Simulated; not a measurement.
# ScF3 (R-3c): H_i (6-fold void), q = 0, part 3 of 3

One charge state (0) of a hydrogen interstitial in ScF3 (R-3c), run in a cell of 64 host atoms with 1 H put in.

Plane-wave PAW DFT, LDA; relaxation and single points of a defect supercell.

So far. Step 3 (Levels and charges at this geometry): Under LDA at the zone centre alone, the highest filled state is spin up, spread over 1 of 65 atoms, and the lowest empty one, 3.32 eV above it, is spin down, spread over 2 of 65 atoms.

## Step 4: A variation

Level of this step: plane-wave PAW DFT, LDA; relaxation of a defect supercell at fixed charge, one choice changed.

The first relaxation is repeated from another random start, with a change in its input.

Input file q0_M1.try1/input.yaml:

```yaml
crystal:
  lattice:
    - [2.80931701, 1.62195995, 4.58629688]
    - [-2.80931701, 1.62195995, 4.58629688]
    - [0.0, -3.24391985, 4.5862969]
  atoms:
    - { symbol: Sc, position: [0.5, 0.5, 0.5] }
    - { symbol: Sc, position: [0.0, 0.0, 0.0] }
    - { symbol: F, position: [0.74319302, 0.25, 0.75680698] }
    - { symbol: F, position: [0.25, 0.75680698, 0.74319302] }
    - { symbol: F, position: [0.75680698, 0.74319302, 0.25] }
    - { symbol: F, position: [0.25680698, 0.75, 0.24319302] }
    - { symbol: F, position: [0.75, 0.24319302, 0.25680698] }
    - { symbol: F, position: [0.24319302, 0.25680698, 0.75] }
  supercell: [2, 2, 2]
  defects:
    - { interstitial: { symbol: H, position: [0.130808, 0.130808, 0.130808] } }
basis:
  ecutwfc: 420
  xc_grid: 2
hamiltonian:
  xc: lda
kpoints:
  mp_grid: { grid: [1, 1, 1] }
magnetization:
  spin_polarized: true
  initial_magnetization: 1
  spin_locking: { lock_magnetization: hard }
scf:
  occupations: { method: fermi_dirac, width: 0.01 }
  max_iter: 80
output:
  forces: true
  charged_corrections:
    epsilon: 2.25
    static_epsilon: 8.33
    defect_position: [0.130808, 0.130808, 0.130808]
relax:
  f_tol: 0.01
  max_steps: 40
  random_displacement: { amplitude: 0.2, seed: 7865 }
```

Started as:

```
dft run input.yaml --threads 4 --pin off --max-ram 7536MiB --backend cpu --events-out ev --progress --plain --runs-dir out
```

Numbers of over 12 decimals in the logs are rounded to 6 here.

Output:

```text
[...]
Crystal: 65 atoms, lattice volume = 1003.100 Å³
Basis set: ecut = 420 eV, 19603 PW (Γ), exchange–correlation on 160×160×160 points (8 copies of the dense FFT grid, shifted against one another)
Bands: 322, of which v1, the nominal top of the filled ones, is band 257 counted from 1 (256 counted from 0)
Symmetry: 1 space group operations
k-points: 1
[...]
Starting moments: Σ|m| = 1 μB on 65 of 65 sites
[...]
SCF iter   1: F=—  HF=-71633.121282 eV  |F-HF|=—  |Δ(HF+E_count)|=         —  Δρ=5.38e-2 (↑5.38e-2 ↓5.32e-2)  dr2=1.29e2  dr2_m=3.50e-1  M=1.000 μB ∫|m|=1.053 μB  β_m=0.30  ethr=3.10e-3  ⟨swp⟩=6.0  Hψ=2112  notcnv=0  defer=20
[...]
SCF iter  12: F=-71644.350082 eV  HF=-71644.350083 eV  |F-HF|=5.29e-7  |Δ(HF+E_count)|=   6.78e-7  Δρ=5.42e-6 (↑5.42e-6 ↓5.41e-6)  dr2=9.40e-7  dr2_m=1.28e-10  M=1.000 μB ∫|m|=1.012 μB  ethr=4.87e-10  ⟨swp⟩=2.0  Hψ=1683  notcnv=0
SCF 1 converged in 12 iterations: F = -71644.350082 eV  dr2 = 9.40e-7
[...]
relax step   1: F+E_penalty+E_count = -71644.35008203 eV  Δ(F+E_penalty+E_count) = +0.000e0 eV  max|allowed force component| = 9.518e0 eV/Å  Δτ_max = 0.0000 Å  (12 SCF iters, dr2 threshold 2.50e-6 eV, accepted)
[...]
relax step   2: F+E_penalty+E_count = -71654.39350455 eV  Δ(F+E_penalty+E_count) = -1.004e1 eV  max|allowed force component| = 3.974e0 eV/Å  Δτ_max = 0.1897 Å  (7 SCF iters, dr2 threshold 1.00e-4 eV, accepted)
[...]
relax step   5: F+E_penalty+E_count = -71657.95772854 eV  Δ(F+E_penalty+E_count) = -3.625e-6 eV  max|allowed force component| = 4.075e-2 eV/Å  Δτ_max = 0.0000 Å  (5 SCF iters, accepted)
[...]
relax step   8: F+E_penalty+E_count = -71657.96342641 eV  Δ(F+E_penalty+E_count) = -2.499e-4 eV  max|allowed force component| = 4.602e-3 eV/Å  Δτ_max = 0.0226 Å  (6 SCF iters, accepted)
NSCF: frozen V_eff on 1 k-points
[...]
SCF converged after 6 iterations
[...]
Magnetization: 1.0000 μB (257.0000 up, 256.0000 down)
Absolute magnetization: 1.0111 μB (∫|ρ↑−ρ↓|, with the PAW one-centre terms)
[...]
Per-site moments (μB) at R_I (Å): [(-0.000102762, 0.819742), (-0.000101234, 0.819374), (1.794819406059392e-5, 0.819869), [... 62 left out ...]
Free energy (F): -71657.963426 eV
[...]
Internal energy: -71657.963426 eV  (E = F + TS)
E sigma→0 (E₀):  -71657.963426 eV
Fermi energy:    3.857435 (↑ 4.094425, ↓ 2.590973) eV
[...]
--- Forces (eV/Å), atoms counted from 1 ---
  atom   1  Sc     0.00259037    -0.00003238    -0.00294170
  atom   2  Sc     0.00166952    -0.00212615     0.00185226
  [... 3 atoms left out ...]
  atom   6  F     -0.00188880     0.00114868    -0.00042629
  atom   7  F      0.00063430     0.00051790     0.00087073
  atom   8  F      0.00009052    -0.00309820     0.00064067
  [... 2 atoms left out ...]
  atom  11  F      0.00277817     0.00025848     0.00092947
  atom  12  F     -0.00087108     0.00125726    -0.00008196
  [... 7 atoms left out ...]
  atom  20  F     -0.00058726    -0.00138559     0.00076319
  atom  21  F      0.00020355     0.00041732    -0.00042722
  [... 13 atoms left out ...]
  atom  35  F      0.00016902    -0.00100083    -0.00000605
  [... 1 atom left out ...]
  atom  37  F     -0.00220262     0.00043075    -0.00030134
  [... 27 atoms left out ...]
  atom  65  H     -0.00139978    -0.00002666     0.00111925
  max |Σ_I F_I| component: 1.56e-5 eV/Å
--- Band table (eV) ---
[...]
--- Relaxed structure (8 steps of the walk, 8 accepted, 0 SCFs on fresh bases) ---
  F+E_penalty+E_count = -71657.96342641 eV   max|allowed force component| = 4.602e-3 eV/Å
  atoms:
    - { symbol: Sc, position: [0.248522, 0.249568, 0.253945] }
    - { symbol: Sc, position: [-0.001523, -0.000558, 0.003903] }
    [... 3 atoms left out ...]
    - { symbol: F, position: [0.130438, 0.374809, 0.121979] }
    - { symbol: F, position: [0.373910, 0.117126, 0.136317] }
    - { symbol: F, position: [0.116405, 0.131600, 0.379822] }
    [... 2 atoms left out ...]
    - { symbol: F, position: [0.370340, 0.127646, 0.882150] }
    - { symbol: F, position: [0.117801, 0.376539, 0.876877] }
    [... 7 atoms left out ...]
    - { symbol: F, position: [0.123088, 0.881158, 0.372307] }
    - { symbol: F, position: [0.378172, 0.869816, 0.125692] }
    [... 13 atoms left out ...]
    - { symbol: F, position: [0.865727, 0.125018, 0.386730] }
    [... 1 atom left out ...]
    - { symbol: F, position: [0.874180, 0.373698, 0.134386] }
    [... 27 atoms left out ...]
    - { symbol: H, position: [0.124088, 0.124182, 0.128432] }
```

Run time: 51 s. Hardware: 4 threads of Intel Xeon 6975P-C (Granite Rapids), shared host; peak memory 2 GiB.

The change under test: another random start. Keys that steer the run, such as step limits, occupations and the start, can differ too, as the input shows.

Step by step:

| step | energy less that of the first step (eV) | largest force component (eV/Å) |
| --- | --- | --- |
| 1 | 0.0000 | 9.5177 |
| 2 | -10.0434 | 3.9744 |
| 3 | -13.0111 | 1.1227 |
| 4 | -13.6076 | 0.0404 |
| 5 | -13.6076 | 0.0407 |
| 6 | -13.6131 | 0.0061 |
| 7 | -13.6131 | 0.0061 |
| 8 | -13.6133 | 0.0046 |

The atoms that moved most (Å, from the sites as typed, ahead of the random displacement, the mean shift of all atoms taken out):

| atom | dx | dy | dz | length |
| --- | --- | --- | --- | --- |
| H65 | 0.005 | 0.004 | -0.159 | 0.160 |
| F31 | 0.027 | 0.032 | 0.058 | 0.071 |
| F36 | -0.028 | -0.033 | -0.054 | 0.069 |
| F37 | -0.030 | -0.036 | 0.051 | 0.069 |
| F28 | -0.028 | -0.032 | -0.054 | 0.069 |
| F15 | 0.020 | 0.037 | 0.053 | 0.068 |
| F55 | 0.020 | 0.037 | 0.053 | 0.068 |
| F29 | -0.023 | -0.035 | 0.051 | 0.067 |

With the change (another random start) the relaxation ends 0.000 eV below the first, level with it.

From the caveats of place-levels on the LDA run of this state at the zone centre alone, each cut to its opening words:

- charge 0 (1 μB): its only k-point is the zone centre, where a defect's energies can be off by tenths of an eV or more
- charge 0 (1 μB): its displacements don't fall off away from the defect: farther atoms stand 0.012 Å off the host's places
- charge 0 (1 μB): it set out from the moments of a save, which an earlier run chose
- charge 0 (1 μB): flagged: stability check not made

The relaxation ends 209 meV an atom lower than the displaced start, with a largest force component of 0.0046 eV/Å.

## Step 5: Outcome

| Property | Result |
| --- | --- |
| charge | 0 |
| total moment | 1.00 μB, locked in the input |
| energy gained in the first finished relaxation of this state as set up | 0.35 eV, from the start as set up |
| largest displacement from the places given at the start | 0.16 Å |
| neighbours of H65 | F 2.77, F 2.77, F 2.77, F 2.80, F 2.81, F 2.82, F 2.82, F 2.82, F 2.83, F 2.85, F 2.86 Å |
| highest filled state at the first k-point | spin up, spread over 1 of 65 atoms |
| lowest empty state at the first k-point | 3.32 eV above it, spin down, spread over 2 of 65 atoms |
| largest moment in an atom's sphere | 0.81 μB on H65 |
| largest contact hyperfine coupling | 1325 MHz (1H, H65) |

At charge 0 the cell relaxes by 0.35 eV from its start (a figure that depends in part on that start) in its first finished relaxation; after the last one (LDA) atoms stand up to 0.16 Å from the places given at the start; at the first k-point the highest filled state is spread over 1 of 65 atoms and the lowest empty one lies 3.32 eV above it. place-levels (LDA) holds charge 0 at 1 μB, and puts (0/−1) at 4.35 eV above the valence top, with a gap of 6.35 eV. The energy fell by 0.345 eV from the randomly displaced start; against the sites as typed, H65 ends farthest off, by 0.16 Å. With the change (another random start) the relaxation ends 0.000 eV below the first, level with it. What this leaves open: sampling at the zone centre alone can move energies of charged and open-shell states by tenths of an eV or more in cells of this size; LDA makes the gap too small and tends to spread out bound carriers.

[Logs are printed without paths, hosts, clocks, repeated set-up lines and the standing remarks that a program may print on its own settings, such as how far it seeks lower states.]

[Hosts, paths, dates, database ids (printed as entryN), source tags and the programs' standing remarks are cut or masked in the printed files.]

[A defect's name tells the site on which it was built; relaxed atoms can leave that site.]

[For some hosts the program warned that the k-mesh of the response run may be too coarse for force constants and the static dielectric constant; such warnings are not shown here.]
